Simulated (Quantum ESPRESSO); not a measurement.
## Grüneisen parameters and expansion of KI (Fm-3m)

Wanted: mode Grüneisen parameters of KI and a free-energy fit over volumes.

What experiment has found for this phase:
- volume expansion coefficient 113.7 1e-6/K near room temperature (given in “Descriptors for thermal expansion in solids”, 2017, arXiv:1701.03966)

Program: Quantum ESPRESSO 7.5. Level of theory: DFT PBE+D3(BJ), scalar-relativistic, plane waves, GBRV ultrasoft pseudopotentials. Results are calculated unless marked as measured.

## 1. Set-up

The structure is cubic, space group Fm-3m (No. 225). The conventional cell has a = 7.066 Å, b = 7.066 Å, c = 7.066 Å, α = 90.00°, β = 90.00°, γ = 90.00°. Nearest to K lie 6 I at 3.53 Å. I has 6 K at 3.53 Å nearest. Farther neighbours and most contacts between anions are not listed.

Structure file:

```cif
data_structure
_symmetry_space_group_name_H-M 'P 1'
_symmetry_Int_Tables_number 1
_cell_length_a 4.9961
_cell_length_b 4.9961
_cell_length_c 4.9961
_cell_angle_alpha 60.000
_cell_angle_beta 60.000
_cell_angle_gamma 60.000
_cell_volume 88.18
loop_
_atom_site_label
_atom_site_type_symbol
_atom_site_fract_x
_atom_site_fract_y
_atom_site_fract_z
_atom_site_occupancy
K1 K 0.00000 0.00000 0.00000 1
I2 I 0.50000 0.50000 0.50000 1
```

## 2. A first coarse run

A cheap single point shows whether the cell is a metal or an insulator and how far it is from rest; that sets the k-mesh and the occupations of what follows.

probe.in

```
&control
   calculation = 'scf'
   prefix = 'x'
   outdir = './tmp'
   pseudo_dir = './pseudo'
   tprnfor = .true.
   tstress = .true.
   verbosity = 'high'
/
&system
   ibrav = 0
   nat = 2
   ntyp = 2
   ecutwfc = 40.0
   ecutrho = 240.0
   occupations = 'smearing'
   smearing = 'gaussian'
   degauss = 0.01
   vdw_corr = 'grimme-d3'
   dftd3_version = 4
   dftd3_threebody = .false.
/
&electrons
   conv_thr = 1.0d-07
   mixing_beta = 0.7
   electron_maxstep = 100
/
ATOMIC_SPECIES
 K      39.0983  K.upf
 I     126.9045  I.upf
CELL_PARAMETERS angstrom
     0.000000000    3.532775000    3.532775000
     3.532775000    0.000000000    3.532775000
     3.532775000    3.532775000    0.000000000
ATOMIC_POSITIONS crystal
 K      0.000000000   0.000000000   0.000000000
 I      0.500000000   0.500000000   0.500000000
K_POINTS automatic
 4 4 4 0 0 0
```

The run is started by

```sh
OMP_NUM_THREADS=1 mpirun -n 4 pw.x -nk 4 -in probe.in > probe.out
```

What it wrote:

```text
Program PWSCF v.7.5

     This program is part of the open-source Quantum ESPRESSO suite
     for quantum simulation of materials; please cite
         "P. Giannozzi et al., J. Phys.:Condens. Matter 21 395502 (2009);
         "P. Giannozzi et al., J. Phys.:Condens. Matter 29 465901 (2017);
         "P. Giannozzi et al., J. Chem. Phys. 152 154105 (2020);
     in publications or presentations arising from this work. More details at

     Message from routine setup:
     using ibrav=0 with symmetry is DISCOURAGED, use correct ibrav instead

     G-vector sticks info
     --------------------
     sticks:   dense  smooth     PW     G-vecs:    dense   smooth      PW
     Sum        1483     967    295                37461    20179    3215

     Using Slab Decomposition

     bravais-lattice index     =            0
     lattice parameter (alat)  =       9.4413  a.u.
     unit-cell volume          =     595.0789 (a.u.)^3
     number of atoms/cell      =            2
     number of atomic types    =            2
     number of electrons       =        16.00
     number of Kohn-Sham states=           12
     kinetic-energy cutoff     =      40.0000  Ry
     charge density cutoff     =     240.0000  Ry
     scf convergence threshold =      1.0E-07
     mixing beta               =       0.7000
     number of iterations used =            8  plain     mixing
     Exchange-correlation= SLA  PW   PBE  PBE
                           (   1   4   3   4   0   0   0)

     celldm(1)=   9.441258  celldm(2)=   0.000000  celldm(3)=   0.000000
     celldm(4)=   0.000000  celldm(5)=   0.000000  celldm(6)=   0.000000

     crystal axes: (cart. coord. in units of alat)
               a(1) = (   0.000000   0.707107   0.707107 )
               a(2) = (   0.707107   0.000000   0.707107 )
               a(3) = (   0.707107   0.707107   0.000000 )

     reciprocal axes: (cart. coord. in units 2 pi/alat)
               b(1) = ( -0.707107  0.707107  0.707107 )
               b(2) = (  0.707107 -0.707107  0.707107 )
               b(3) = (  0.707107  0.707107 -0.707107 )

     PseudoPot. # 1 for K  read from file:
     ./pseudo/K.upf
     Pseudo is Ultrasoft + core correction, Zval =  9.0
     Using radial grid of  841 points,  6 beta functions with:
                l(1) =   0
                l(2) =   0
                l(3) =   1
                l(4) =   1
                l(5) =   2
                l(6) =   2
     Q(r) pseudized with  6 coefficients,  rinner =    1.500   1.500   1.500
                                                       1.500   1.500

     PseudoPot. # 2 for I  read from file:
     ./pseudo/I.upf
     Pseudo is Ultrasoft + core correction, Zval =  7.0
     Using radial grid of  893 points,  6 beta functions with:
                l(1) =   0
                l(2) =   0
                l(3) =   1
                l(4) =   1
                l(5) =   2
                l(6) =   2
     Q(r) pseudized with  8 coefficients,  rinner =    1.500   1.500   1.500
                                                       1.500   1.500

     atomic species   valence    mass     pseudopotential
     K                 9.00    39.09830     K ( 1.00)
     I                 7.00   126.90450     I ( 1.00)

     48 Sym. Ops., with inversion, found

                                    s                        frac. trans.

      isym =  1     identity

 cryst.   s( 1) = (     1          0          0      )
                  (     0          1          0      )
                  (     0          0          1      )

 cart.    s( 1) = (  1.0000000 -0.0000000  0.0000000 )
                  ( -0.0000000  1.0000000  0.0000000 )
                  ( -0.0000000  0.0000000  1.0000000 )

      isym =  2     180 deg rotation - cart. axis [0,0,1]

 cryst.   s( 2) = (     0          1         -1      )
                  (     1          0         -1      )
                  (     0          0         -1      )

 cart.    s( 2) = ( -1.0000000  0.0000000  0.0000000 )
                  (  0.0000000 -1.0000000  0.0000000 )
                  (  0.0000000 -0.0000000  1.0000000 )

      isym =  3     180 deg rotation - cart. axis [0,1,0]

 cryst.   s( 3) = (     0         -1          1      )
                  (     0         -1          0      )
                  (     1         -1          0      )

 cart.    s( 3) = ( -1.0000000 -0.0000000 -0.0000000 )
                  (  0.0000000  1.0000000 -0.0000000 )
                  (  0.0000000  0.0000000 -1.0000000 )

      isym =  4     180 deg rotation - cart. axis [1,0,0]

 cryst.   s( 4) = (    -1          0          0      )
                  (    -1          0          1      )
                  (    -1          1          0      )

 cart.    s( 4) = (  1.0000000  0.0000000 -0.0000000 )
                  ( -0.0000000 -1.0000000 -0.0000000 )
                  ( -0.0000000 -0.0000000 -1.0000000 )

      isym =  5     180 deg rotation - cart. axis [1,1,0]

 cryst.   s( 5) = (    -1          0          1      )
[...]
cart.    s( 5) = ( -0.0000000  1.0000000 -0.0000000 )
[...]
isym =  6     180 deg rotation - cart. axis [1,-1,0]

 cryst.   s( 6) = (     0         -1          0      )
[...]
cart.    s( 6) = (  0.0000000 -1.0000000 -0.0000000 )
[...]
isym =  7      90 deg rotation - cart. axis [0,0,-1]

 cryst.   s( 7) = (     0          1          0      )
[...]
cart.    s( 7) = (  0.0000000  1.0000000  0.0000000 )
[...]
isym =  8      90 deg rotation - cart. axis [0,0,1]

 cryst.   s( 8) = (     1          0         -1      )
[...]
cart.    s( 8) = ( -0.0000000 -1.0000000  0.0000000 )
[...]
isym =  9     180 deg rotation - cart. axis [1,0,1]

 cryst.   s( 9) = (    -1          1          0      )
[...]
cart.    s( 9) = (  0.0000000  0.0000000  1.0000000 )
[...]
isym = 10     180 deg rotation - cart. axis [-1,0,1]

 cryst.   s(10) = (     0          0         -1      )
[...]
cart.    s(10) = ( -0.0000000  0.0000000 -1.0000000 )
[...]
isym = 11      90 deg rotation - cart. axis [0,1,0]

 cryst.   s(11) = (     0          0          1      )
[...]
cart.    s(11) = ( -0.0000000 -0.0000000  1.0000000 )
[...]
isym = 12      90 deg rotation - cart. axis [0,-1,0]

 cryst.   s(12) = (     1         -1          0      )
[...]
estimated scf accuracy    <       0.00000446 Ry

     iteration #  7     ecut=    40.00 Ry     beta= 0.70
     Davidson diagonalization with overlap

---- Real-time Memory Report at c_bands before calling an iterative solver
           103 MiB given to the printing process from OS
            67 MiB allocation reported by mallinfo(arena+hblkhd)
------------------
     ethr =  2.79E-08,  avg # of iterations =  2.0

     End of self-consistent calculation

          k = 0.0000 0.0000 0.0000 (  2637 PWs)   bands (ev):

   -27.1519 -10.6330 -10.6330 -10.6330  -9.1450   1.3579   1.3579   1.3579
     5.3206   7.8637   7.8637   7.8638

     occupation numbers
     1.0000   1.0000   1.0000   1.0000   1.0000   1.0000   1.0000   1.0000
     0.0000   0.0000   0.0000   0.0000

          k = 0.1768 0.1768-0.1768 (  2548 PWs)   bands (ev):

   -27.1509 -10.7097 -10.6330 -10.6330  -9.0026   0.5987   1.1817   1.1817
     6.4162   7.9369   8.4734   8.4737

     occupation numbers
     1.0000   1.0000   1.0000   1.0000   1.0000   1.0000   1.0000   1.0000
     0.0000   0.0000   0.0000   0.0000

          k =-0.3536-0.3536 0.3536 (  2512 PWs)   bands (ev):

   -27.1498 -10.7773 -10.6336 -10.6336  -8.8678   0.0390   1.0217   1.0218
     6.8816   9.0736   9.5135   9.5135

     occupation numbers
     1.0000   1.0000   1.0000   1.0000   1.0000   1.0000   1.0000   1.0000
     0.0000   0.0000   0.0000   0.0000

          k = 0.3536 0.0000 0.0000 (  2557 PWs)   bands (ev):

   -27.1505 -10.6886 -10.6411 -10.6411  -9.0131   0.5757   1.1528   1.1528
     6.6507   6.8883   9.2554   9.2558

     occupation numbers
     1.0000   1.0000   1.0000   1.0000   1.0000   1.0000   1.0000   1.0000
     0.0000   0.0000   0.0000   0.0000

          k =-0.1768-0.5303 0.5303 (  2530 PWs)   bands (ev):

   -27.1495 -10.7207 -10.6504 -10.6419  -8.9329   0.3282   0.8162   1.0062
     7.0255   8.0712   8.6925   9.6237

     occupation numbers
     1.0000   1.0000   1.0000   1.0000   1.0000   1.0000   1.0000   1.0000
     0.0000   0.0000   0.0000   0.0000

          k = 0.0000-0.3536 0.3536 (  2548 PWs)   bands (ev):

   -27.1498 -10.7329 -10.6521 -10.6343  -8.9219   0.3327   0.8584   1.0316
     7.5193   7.8907   8.5676   9.0842

     occupation numbers
     1.0000   1.0000   1.0000   1.0000   1.0000   1.0000   1.0000   1.0000
     0.0000   0.0000   0.0000   0.0000

          k =-0.7071 0.0000 0.0000 (  2498 PWs)   bands (ev):

   -27.1492 -10.6763 -10.6492 -10.6492  -9.0020   0.3618   0.9918   0.9918
     6.2979   7.1255   9.4684  10.0728

     occupation numbers
     1.0000   1.0000   1.0000   1.0000   1.0000   1.0000   1.0000   1.0000
     0.0000   0.0000   0.0000   0.0000

          k =-0.7071 0.3536 0.0000 (  2520 PWs)   bands (ev):

   -27.1492 -10.6816 -10.6630 -10.6630  -8.9436   0.6314   0.6314   0.7589
     7.8290   7.8290   7.9982   9.5520

     occupation numbers
     1.0000   1.0000   1.0000   1.0000   1.0000   1.0000   1.0000   1.0000
     0.0000   0.0000   0.0000   0.0000

     the Fermi energy is     3.9435 ev

!    total energy              =    -122.89277784 Ry
     estimated scf accuracy    <       0.00000003 Ry
     smearing contrib. (-TS)   =      -0.00000000 Ry
     internal energy E=F+TS    =    -122.89277784 Ry

     The total energy is F=E-TS. E is the sum of the following terms:
     one-electron contribution =     -29.69496583 Ry
     hartree contribution      =      19.29013988 Ry
     xc contribution           =     -57.53092624 Ry
     ewald contribution        =     -54.92367561 Ry
     DFT-D3 Dispersion         =      -0.03335005 Ry

     convergence has been achieved in   7 iterations

     Forces acting on atoms (cartesian axes, Ry/au):

     atom    1 type  1   force =     0.00000000    0.00000000   -0.00000000
     atom    2 type  2   force =    -0.00000000    0.00000000   -0.00000000
     The non-local contrib.  to forces
     atom    1 type  1   force =     0.00000000   -0.00000000   -0.00000000
     atom    2 type  2   force =     0.00000000    0.00000000    0.00000000
     The ionic contribution  to forces
     atom    1 type  1   force =     0.00000000    0.00000000    0.00000000
     atom    2 type  2   force =     0.00000000   -0.00000000    0.00000000
     The local contribution  to forces
     atom    1 type  1   force =     0.00000000    0.00000000    0.00000000
     atom    2 type  2   force =    -0.00000000   -0.00000000   -0.00000000
     The core correction contribution to forces
     atom    1 type  1   force =    -0.00000000   -0.00000000   -0.00000000
     atom    2 type  2   force =    -0.00000000    0.00000000   -0.00000000
     The Hubbard contrib.    to forces
     atom    1 type  1   force =     0.00000000    0.00000000    0.00000000
     atom    2 type  2   force =     0.00000000    0.00000000    0.00000000
     The SCF correction term to forces
     atom    1 type  1   force =     0.00000000    0.00000000    0.00000000
     atom    2 type  2   force =    -0.00000000    0.00000000    0.00000000

     DFT-D3 dispersion contribution to forces:
     atom    1 type  1   force =     0.00000000   -0.00000000    0.00000000
     atom    2 type  2   force =    -0.00000000    0.00000000   -0.00000000

     Total force =     0.000000     Total SCF correction =     0.000000

     DFT-D3 dispersion Force =     0.000000

     Computing stress (Cartesian axis) and pressure

          total   stress  (Ry/bohr**3)                   (kbar)     P=       -7.75
  -0.00005266   0.00000000   0.00000000           -7.75        0.00        0.00
   0.00000000  -0.00005266   0.00000000            0.00       -7.75        0.00
   0.00000000   0.00000000  -0.00005266            0.00        0.00       -7.75

     kinetic stress (kbar)   4111.69     -0.00      0.00
                               -0.00   4111.69     -0.00
                                0.00     -0.00   4111.69

     local   stress (kbar)  -3521.37     -0.00      0.00
                               -0.00  -3521.37     -0.00
                                0.00     -0.00  -3521.37

     nonloc. stress (kbar)   3694.75      0.00     -0.00
                                0.00   3694.75     -0.00
                               -0.00     -0.00   3694.75

     hartree stress (kbar)   1589.52      0.00      0.00
                                0.00   1589.52      0.00
                                0.00      0.00   1589.52

     exc-cor stress (kbar)   9471.74      0.00     -0.00
                                0.00   9471.74     -0.00
                               -0.00     -0.00   9471.74

     corecor stress (kbar) -10819.30     -0.00     -0.00
                               -0.00 -10819.30      0.00
                               -0.00      0.00 -10819.30

     ewald   stress (kbar)  -4525.76      0.00     -0.00
                                0.00  -4525.76      0.00
                               -0.00      0.00  -4525.76

     hubbard stress (kbar)      0.00      0.00      0.00
                                0.00      0.00      0.00
                                0.00      0.00      0.00

     DFT-D   stress (kbar)     -9.01      0.00      0.00
[...]
XDM     stress (kbar)      0.00      0.00      0.00
[...]
dft-nl  stress (kbar)      0.00      0.00      0.00
                                0.00      0.00      0.00
                                0.00      0.00      0.00

     TS-vdW  stress (kbar)      0.00      0.00      0.00
                                0.00      0.00      0.00
                                0.00      0.00      0.00

     MDB     stress (kbar)      0.00      0.00      0.00
                                0.00      0.00      0.00
                                0.00      0.00      0.00

     3D-RISM stress (kbar)      0.00      0.00      0.00
                                0.00      0.00      0.00
                                0.00      0.00      0.00

     Writing all to output data dir ./tmp/x.save/ :
     XML data file, charge density, pseudopotentials, collected wavefunctions

   JOB DONE.
```

The job ended after 5.9 s (4 MPI ranks of Intel Xeon Platinum 8259CL at 2.50GHz (Skylake/Cascade Lake), shared host; 23 s of CPU time).

A gap read on the k-mesh alone can miss the band edges.

This step gave:

| Quantity | Value |
| --- | --- |
| volume per atom | 44.09 Å³ |
| pressure | -0.775 GPa |
| gap on the k-mesh | 3.963 eV |

The start is under -0.78 GPa at this level and looks like an insulator or semiconductor on this mesh.

[end of part 1 of 9]

[Logs are printed without paths, hosts, clocks, repeated set-up lines and the standing remarks that a program may print on its own settings, such as how far it seeks lower states.]

[Hosts, paths, dates, database ids (printed as entryN), source tags and the programs' standing remarks are cut or masked in the printed files.]

[A step with changed settings may run another functional than the one named; its input shows which.]

[Of the runs on displaced cells, only some may be shown.]
